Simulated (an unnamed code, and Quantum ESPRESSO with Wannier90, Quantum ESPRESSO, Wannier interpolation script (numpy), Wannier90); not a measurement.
# Do two codes agree on the Hall response of YRh?

Aim: run one cell of YRh through two programs and see how far the Hall conductivities agree.

Program: unnamed code, and Quantum ESPRESSO with Wannier90. Level of theory: PBE, plane waves, spinors with spin–orbit coupling; Wannier interpolation. Results are calculated unless marked as measured.

## 1. The starting structure

Symmetry: Pm-3m, No. 221, cubic system. Conventional cell: a = 3.407 Å, b = 3.407 Å, c = 3.407 Å, α = 90.00°, β = 90.00°, γ = 90.00°. Y has 8 Rh at 2.95 Å nearest. Nearest to Rh lie 8 Y at 2.95 Å. Farther neighbours are not listed.

Coordinates:

```cif
data_structure
_symmetry_space_group_name_H-M 'Pm-3m'
_symmetry_Int_Tables_number 221
_cell_length_a 3.4070
_cell_length_b 3.4070
_cell_length_c 3.4070
_cell_angle_alpha 90.000
_cell_angle_beta 90.000
_cell_angle_gamma 90.000
_cell_volume 39.55
loop_
_atom_site_label
_atom_site_type_symbol
_atom_site_symmetry_multiplicity
_atom_site_Wyckoff_symbol
_atom_site_fract_x
_atom_site_fract_y
_atom_site_fract_z
_atom_site_occupancy
Y1 Y 1 b 0.50000 0.50000 0.50000 1
Rh1 Rh 1 a 0.00000 0.00000 0.00000 1
```

The cell is taken from the Crystallography Open Database. 

## 2. SCF on spinors, the unnamed code

Without spin–orbit coupling the spin Hall conductivity of a non-magnetic crystal vanishes, so the run uses two-component states. It also sets the energy scale for the windows of the Wannier step. A path through the zone is solved too, as a test for the model.

Input file input.yaml:

```yaml
crystal:
  lattice:
    - [3.407, 0.0, 0.0]
    - [0.0, 3.407, 0.0]
    - [0.0, 0.0, 3.407]
  atoms:
    - { symbol: "Y", position: [0.5, 0.5, 0.5] }
    - { symbol: Rh, position: [0.0, 0.0, 0.0] }
kpoints:
  mp_grid: { grid: [6, 6, 6] }
  band_path:
    path:
      - [0.0, 0.0, 0.0]
      - [0.0, 0.5, 0.0]
      - [0.5, 0.5, 0.0]
      - [0.0, 0.0, 0.0]
      - [0.5, 0.5, 0.5]
      - [0.0, 0.5, 0.0]
    npoints: 15
scf:
  occupations: { method: fermi_dirac, width: 0.05 }
  n_extra_bands: 26
  max_iter: 120
hamiltonian:
  xc: pbe
magnetization:
  noncollinear: true
  spin_orbit: true
output:
  write_bands: true
  eigenvalues: true
checkpoint:
  write: ck
```

Run with:

```
$ dft run input.yaml --threads 2 --pin off --max-ram 6144MiB --backend cpu --events-out ev --progress --plain --runs-dir out
```

Numbers of over 12 decimals in the logs are rounded to 6 here.

The log of the run:

```text
scf.n_extra_bands = 26 over 28 filled bands (N_el = 28.0): the run solves 54 bands
Engine: dft, aarch64-unknown-linux-gnu
Pseudopotentials: kind: paw_fr
Pseudopotential: Y, paw_fr, valence charge 11, recommended cutoff 420 eV (normal), Y.paw#standard-fr
Pseudopotential: Rh, paw_fr, valence charge 17, recommended cutoff 420 eV (normal), Rh.paw#standard-fr
Functional definition: PBE
[...]
k-point 0: bands = [... 24 lower, 13.9278, 13.9278, 14.1505, 14.1505, 17.9039, 17.9039, 17.9039, 17.9039, ... 22 higher]
  k-point 1: bands = [... 24 lower, 13.9490, 13.9490, 14.1642, 14.1642, 17.4910, 17.4910, 17.9895, 17.9895, ... 22 higher]
  k-point 2: bands = [... 24 lower, 13.9340, 13.9340, 14.2860, 14.2860, 16.5937, 16.5937, 17.2590, 17.2590, ... 22 higher]
  k-point 19: bands = [... 24 lower, 14.7218, 14.7218, 14.7218, 14.7218, 15.0624, 15.0624, 15.0624, 15.0624, ... 22 higher]
[key lines of the parts left out:]
SCF converged after 12 iterations
Magnetization: |M| = 0.0000 μB,  M = (+0.0000, +0.0000, +0.0000) μB
Free energy (F): -10255.683418 eV
Fermi energy:    15.705505 eV
```

It took 15 s on 2 threads of Arm Neoverse V1, shared host; peak memory 0.45 GiB.

Numbers from this step:

```yaml
fermi_energy: 15.71 eV
```

The run, held to time reversal, converged; its Fermi energy lies at 15.71 eV on this program's zero.

## 3. The Wannier set

Hall sums need up to millions of k-points, far too many to solve directly. Wannier functions carry the Hamiltonian from a coarse mesh to any point. States in the frozen window are kept exactly on the mesh, and the wide outer window gives the s and p orbitals states to project on.

Trial orbitals: Y 5s, Y 5p, Y 4d, Rh 5s, Rh 5p and Rh 4d (36 spinor functions). The windows are counted from the Fermi energy of the run before: outer to 34.0 eV above it, frozen to 3.0 eV.

input.yaml, the sections that differ from step 2:

```yaml
kpoints:
  mp_grid: { grid: [6, 6, 6] }
checkpoint:
  read: ck
output:
  wannier:
    kmesh: [4, 4, 4]
    projections:
      - { species: "Y", l: s, shell: 5 }
      - { species: "Y", l: p, shell: 5 }
      - { species: "Y", l: d, shell: 4 }
      - { species: Rh, l: s, shell: 5 }
      - { species: Rh, l: p, shell: 5 }
      - { species: Rh, l: d, shell: 4 }
    seedname: w
    disentanglement: { window: [9.64, 49.73], frozen_window: [9.64, 18.71] }
# crystal, scf, hamiltonian, magnetization: as in step 2
```

The log of the run:

```text
Y: the file doesn't list 5p, so it is added from the neutral free atom; the dataset's partial waves leave at most 1.2e-3 of an orbital's norm unspanned inside its sphere
Rh: the file doesn't list 5p, so it is added from the neutral free atom; the dataset's partial waves leave at most 1.1e-4 of an orbital's norm unspanned inside its sphere
[...]
Crystal: 2 atoms, lattice volume = 39.547 Å³
[...]
k-point 0: bands = [... 24 lower, 13.9279, 13.9279, 14.1505, 14.1505, 17.9039, 17.9039, 17.9039, 17.9039, ... 22 higher]
  k-point 1: bands = [... 24 lower, 13.9490, 13.9490, 14.1642, 14.1642, 17.4910, 17.4910, 17.9895, 17.9895, ... 22 higher]
  k-point 2: bands = [... 24 lower, 13.9341, 13.9341, 14.2860, 14.2860, 16.5937, 16.5937, 17.2590, 17.2590, ... 22 higher]
  k-point 19: bands = [... 24 lower, 14.7218, 14.7218, 14.7218, 14.7218, 15.0625, 15.0625, 15.0625, 15.0625, ... 22 higher]
[key lines of the parts left out:]
SCF converged after 3 iterations
Magnetization: |M| = 0.0000 μB,  M = (+0.0000, +0.0000, +0.0000) μB
Free energy (F): -10255.683418 eV
Fermi energy:    15.705518 eV
```

Run time: 29 s. Hardware: 2 threads; peak memory 0.69 GiB.

The run warns that some states missed the solver's threshold; the test on the path below shows whether that reached the model.

The run wrote the overlaps, projections and energies for the next step.

## 4. Berry-phase sums

Now the model is summed over the zone. Several meshes show the convergence; the finer ones use the symmetry of the state to skip equivalent points.

A script picks the subspace from the projections, lowers the spread by a short descent, and takes spin and orbital operators from the orthonormalised projections. Pairs of states closer than 0.02 eV are damped in the spin and orbital sums (the key broadening serves the optics alone). Meshes are rounded to multiples of the Wannier mesh, and the results are averaged over the point group, which imposes its zeros and equalities. The tops of the windows are set anew from the energies on the Wannier mesh. 

Input file berry.in:

```
seed = w
model = projections
fermi_energy = 15.70550
temperature = 300
threads = 2
electrons = 12
meshes = 24 24 24  48 48 48  72 72 72
reduce_mesh = true
outer_window = 9.64 48.36
frozen_window = 9.64 18.71
subspace_iterations = 15
spread_steps = 150
start = atomic
broadening = 0.05
bands_file = bands.tsv
path = 0 0 0  0 0.5 0  0.5 0.5 0  0 0 0  0.5 0.5 0.5  0 0.5 0
check_window = 1.5
```

Run with:

```
$ python berry.py berry.in
```

The log of the run:

```text
Wannier interpolation of Berry-phase quantities

 bands 86, functions 36, k-points 64 (4 4 4), neighbours 6
 states in the outer window: 60 to 68; frozen: 16 to 20
 subspace: Omega_I = 36.8359 A^2 after 15 iterations; least singular value of the projections 3.35e-02; spread descent 42 steps; share on the trial orbitals 0.9862
 total spread 58.8524 A^2
   n      centre (A)                     spread (A^2)
   1    1.7035    1.7035    1.7035     2.0101
   2    1.7035    1.7035    1.7035     2.0101
   3    1.7035    1.7035    1.7035     2.6326
   4    1.7035    1.7035    1.7035     2.6326
   5    1.7035    1.7035    1.7035     2.6339
   6    1.7035    1.7035    1.7035     2.6339
[...]
sums are averaged over 96 operations of the point group (48 with time reversal)
 Fermi level of the model for 12 electrons at 300 K: 15.6649 eV (-41 meV from the typed one)

 bands on the path within 1.5 eV of the Fermi level: miss against the run's own, r.m.s. 25.4 meV, largest 139 meV (606 levels)
 model ready after 11 s

 anomalous Hall conductivity at the Fermi level (S/cm)
   mesh            T = 0: yz          zx          xy    |  T: yz          zx          xy       seconds   points summed
   24   24   24          0.0         0.0         0.0  |         0.0         0.0         0.0      20.5     13824
   48   48   48          0.0         0.0         0.0  |         0.0         0.0         0.0       7.9      5376
   72   72   72          0.0         0.0         0.0  |         0.0         0.0         0.0      22.6     14080
 mesh 24 24 24: spin Hall z:xy x:yz y:zx    1163.3    1163.3    1163.3; orbital    1666.2    1666.2    1666.2; Nernst   0.000   0.000   0.000
 mesh 48 48 48: spin Hall z:xy x:yz y:zx    1491.1    1491.1    1491.1; orbital    1611.9    1611.9    1611.9; Nernst   0.000   0.000   0.000
 mesh 72 72 72: spin Hall z:xy x:yz y:zx    1192.9    1192.9    1192.9; orbital    1615.2    1615.2    1615.2; Nernst   0.000   0.000   0.000
 largest part removed by the averaging on the shifted mesh 24 24 24 (noise of model and mesh): ahc 0, shc 459, ohc 453

 at the Fermi level, T = 300 K: states below 12.000, density of states 0.946 /eV a cell
[...]
plasma energies xx yy zz (eV):    4.043    4.043    4.043
[...]
spin Hall conductivity ((hbar/e) S/cm); rows current, columns field
   x         0.0        0.0        0.0
             0.0        0.0     1192.9
             0.0    -1192.9        0.0
   y         0.0        0.0    -1192.9
             0.0        0.0        0.0
          1192.9        0.0        0.0
   z         0.0     1192.9        0.0
         -1192.9        0.0        0.0
             0.0        0.0        0.0
 orbital (atom-centred) Hall conductivity ((hbar/e) S/cm); rows current, columns field
   x         0.0        0.0        0.0
             0.0        0.0     1615.2
             0.0    -1615.2        0.0
   y         0.0        0.0    -1615.2
             0.0        0.0        0.0
          1615.2        0.0        0.0
   z         0.0     1615.2        0.0
         -1615.2        0.0        0.0
             0.0        0.0        0.0
[...]
done after 62 s
```

The job ended after 63 s (2 threads; peak memory 0.33 GiB).

Counting electrons on the dense mesh moves the Fermi energy by -41 meV from the typed one; the mesh and smearing of the self-consistent run and the miss of the model all enter. All sums of the script use the moved value.

The model follows the run's bands within 1.5 eV of the Fermi energy to 25 meV r.m.s. and 139 meV at worst, inside the 50 and 400 meV that were set as limits.

On the meshes from coarse to fine the spin Hall component z:xy at 300 K reads 1163, 1491 and 1193 (hbar/e) S/cm. The last step changes it by about 25 %, so the sum is not converged.

T = 300 K, mesh [72, 72, 72]. Spin Hall conductivity, z:xy = x:yz = y:zx against shift of the Fermi energy, zero at the neutral filling:

```
shift of the Fermi energy (eV)  spin Hall conductivity, z:xy = x:yz = y:zx ((hbar/e) S/cm)
                         -1.50                                                         532
                         -1.40                                                         252
                         -1.30                                                         128
                         -1.20                                                        82.7
                         -1.10                                                        56.4
                         -1.00                                                        37.2
                         -0.90                                                        74.1
                         -0.80                                                         106
                         -0.65                                                         170
                         -0.55                                                         173
                         -0.45                                                         162
                         -0.35                                                         197
                         -0.25                                                         294
                         -0.15                                                         527
                         -0.05                                                         971
                          0.00                                                        1193
                          0.05                                                        1157
                          0.15                                                         568
                          0.25                                                         329
                          0.35                                                         234
                          0.45                                                         198
                          0.55                                                         179
                          0.65                                                         170
                          0.80                                                         175
                          0.90                                                         182
                          1.00                                                         182
                          1.10                                                         173
                          1.20                                                         158
                          1.30                                                         144
                          1.40                                                         130
                          1.50                                                         115
```

## 5. SCF on spinors, Quantum ESPRESSO

The second program starts from the same cell.

Input file scf.in:

```
&control
  calculation = 'scf', prefix = 'w', outdir = './tmp', pseudo_dir = './pseudo'
/
&system
  ibrav = 0, nat = 2, ntyp = 2
  ecutwfc = 75
  occupations = 'smearing', smearing = 'fd', degauss = 0.003675
  nbnd = 55
  noncolin = .true., lspinorb = .true.
/
&electrons
  conv_thr = 1e-09, mixing_beta = 0.4, mixing_mode = 'plain', electron_maxstep = 100
/
CELL_PARAMETERS angstrom
 3.40700000 0.00000000 0.00000000
 0.00000000 3.40700000 0.00000000
 0.00000000 0.00000000 3.40700000
ATOMIC_SPECIES
 Y 1.0 Y.upf
 Rh 1.0 Rh.upf
ATOMIC_POSITIONS crystal
 Y 0.50000000 0.50000000 0.50000000
 Rh 0.00000000 0.00000000 0.00000000
K_POINTS automatic
 6 6 6 0 0 0
```

Run with:

```
$ OMP_NUM_THREADS=1 mpirun -n 2 pw.x -nk 2 -in scf.in > scf.out
```

The log of the run:

```text
[excerpt: banner, timings and solver notes left out]
Program PWSCF v.7.5 starts
     bravais-lattice index     =            0
     lattice parameter (alat)  =       6.4383  a.u.
     unit-cell volume          =     266.8781 (a.u.)^3
     number of atoms/cell      =            2
     number of atomic types    =            2
     number of electrons       =        28.00
     number of Kohn-Sham states=           55
[...]
Called by electrons:
     Called by c_bands:
     Called by *egterg:
     Called by h_psi:
     General routines
     Parallel routines
=------------------------------------------------------------------------------=
   JOB DONE.
=------------------------------------------------------------------------------=
=------------------------------------------------------------------------------=
   JOB DONE.
=------------------------------------------------------------------------------=
[key lines of the parts left out:]
!    total energy              =    -316.27459004 Ry
the Fermi energy is    15.9638 ev
convergence has been achieved in  10 iterations
```

Read from the output:

| Item | Value |
| --- | --- |
| Fermi energy | 15.96 eV |

The run, held to time reversal, converged; its Fermi energy lies at 15.96 eV on this program's zero.

## 6. States on the Wannier mesh

This interface needs every point of a uniform mesh, without symmetry, and many empty states for the outer window.

Input file nscf.in:

```
&control
  calculation = 'nscf', prefix = 'w', outdir = './tmp', pseudo_dir = './pseudo', verbosity = 'low'
/
&system
  ibrav = 0, nat = 2, ntyp = 2
  ecutwfc = 75
  occupations = 'smearing', smearing = 'fd', degauss = 0.003675
  nbnd = 90
  noncolin = .true., lspinorb = .true.
  nosym = .true., noinv = .true.
/
&electrons
  conv_thr = 1e-09, mixing_beta = 0.4, mixing_mode = 'plain', electron_maxstep = 100, diago_full_acc = .true.
/
CELL_PARAMETERS angstrom
 3.40700000 0.00000000 0.00000000
 0.00000000 3.40700000 0.00000000
 0.00000000 0.00000000 3.40700000
ATOMIC_SPECIES
 Y 1.0 Y.upf
 Rh 1.0 Rh.upf
ATOMIC_POSITIONS crystal
 Y 0.50000000 0.50000000 0.50000000
 Rh 0.00000000 0.00000000 0.00000000
K_POINTS crystal
64
 0.0000000000 0.0000000000 0.0000000000 0.01562500
 0.0000000000 0.0000000000 0.2500000000 0.01562500
 0.0000000000 0.0000000000 0.5000000000 0.01562500
 ... (the rest of the uniform mesh)
```

Run with:

```
$ OMP_NUM_THREADS=1 mpirun -n 2 pw.x -nk 2 -in nscf.in > nscf.out
```

The log of the run:

```text
[excerpt: banner, timings and solver notes left out]
[banner, memory and clock lines left out]
     bravais-lattice index     =            0
     lattice parameter (alat)  =       6.4383  a.u.
     unit-cell volume          =     266.8781 (a.u.)^3
     number of atoms/cell      =            2
     number of atomic types    =            2
     number of electrons       =        28.00
     number of Kohn-Sham states=           90
     kinetic-energy cutoff     =      75.0000  Ry
     charge density cutoff     =     300.0000  Ry
[...]
35.9091  35.9091  40.9145  40.9145  40.9595  40.9595  40.9619  40.9619
    41.7411  41.7411  41.8912  41.8912  42.6817  42.6817  42.8789  42.8789
    46.3370  46.3370  46.3475  46.3475  49.9897  49.9897  50.0668  50.0668
    50.6817  50.6817  53.9103  53.9103  53.9961  53.9961  54.1899  54.1899
    54.3398  54.3398
     the Fermi energy is    15.9178 ev
     (compare with:    15.9638 eV, computed in scf)
     XML data file, pseudopotentials, collected wavefunctions
```

## 7. Overlaps, projections and spin matrices

Overlaps between neighbouring points give spreads and the position operator; the spin matrices serve the spin current.

Input file pw2wan.in:

```
&inputpp
  outdir = './tmp', prefix = 'w', seedname = 'w'
  write_mmn = .true., write_amn = .true., write_spn = .true., spn_formatted = .true.
/
```

Run with:

```
$ OMP_NUM_THREADS=1 mpirun -n 2 pw2wannier90.x -in pw2wan.in > pw2wannier90.out
```

The log of the run:

```text
[excerpt: banner, timings and solver notes left out]
[banner, memory and clock lines left out]
     Reading nscf_save data
     ./tmp/w.save/
     IMPORTANT: XC functional enforced from input :
     Exchange-correlation= PBE
                           (   1   4   3   4   0   0   0)
     Any further DFT definition will be discarded
     Please, verify this is what you really want
     Reading collected, re-writing distributed wavefunctions
      Spin CASE ( non-collinear )
  Wannier mode is: standalone
  -----------------
  *** Reading nnkp
  -----------------
[...]
0.500000    0.500000    0.500000  1  1  1    1.000000
[... cut ...]
  *** Compute  A projections
  Number of local k points =       64
  AMN calculated
  ---------------
  *** Compute  M
  ---------------
  Number of local k points =       64
  MMN calculated
  ------------------
  *** Compute  Spin
  ------------------
  Number of local k points =       64
  SPIN calculated
  *** Orbital terms are not computed
  *** SHC terms are not computed
  ----------------
  *** Write bands
  ----------------
  *** Plot info is not printed
  *** Parity info is not printed
  ------------
  *** Stop pp
  ------------
     Internal routines:
     Internal routines:
```

[end of part 1 of 2]

[Logs and program files are shortened in this print: banners, set-up blocks, solver, clock and traceback lines can be left out without a mark of their own.]

[Logs are printed without paths, hosts, clocks, repeated set-up lines and the standing remarks that a program may print on its own settings, such as how far it seeks lower states.]

[Hosts, paths, dates, database ids (printed as entryN), source tags and the programs' standing remarks are cut or masked in the printed files.]

[Where a cell is said to come from a database of computed structures, the database is the Materials Project.]

[Lattice constants of own cells that a recipe calls measured were typed without a cited source.]
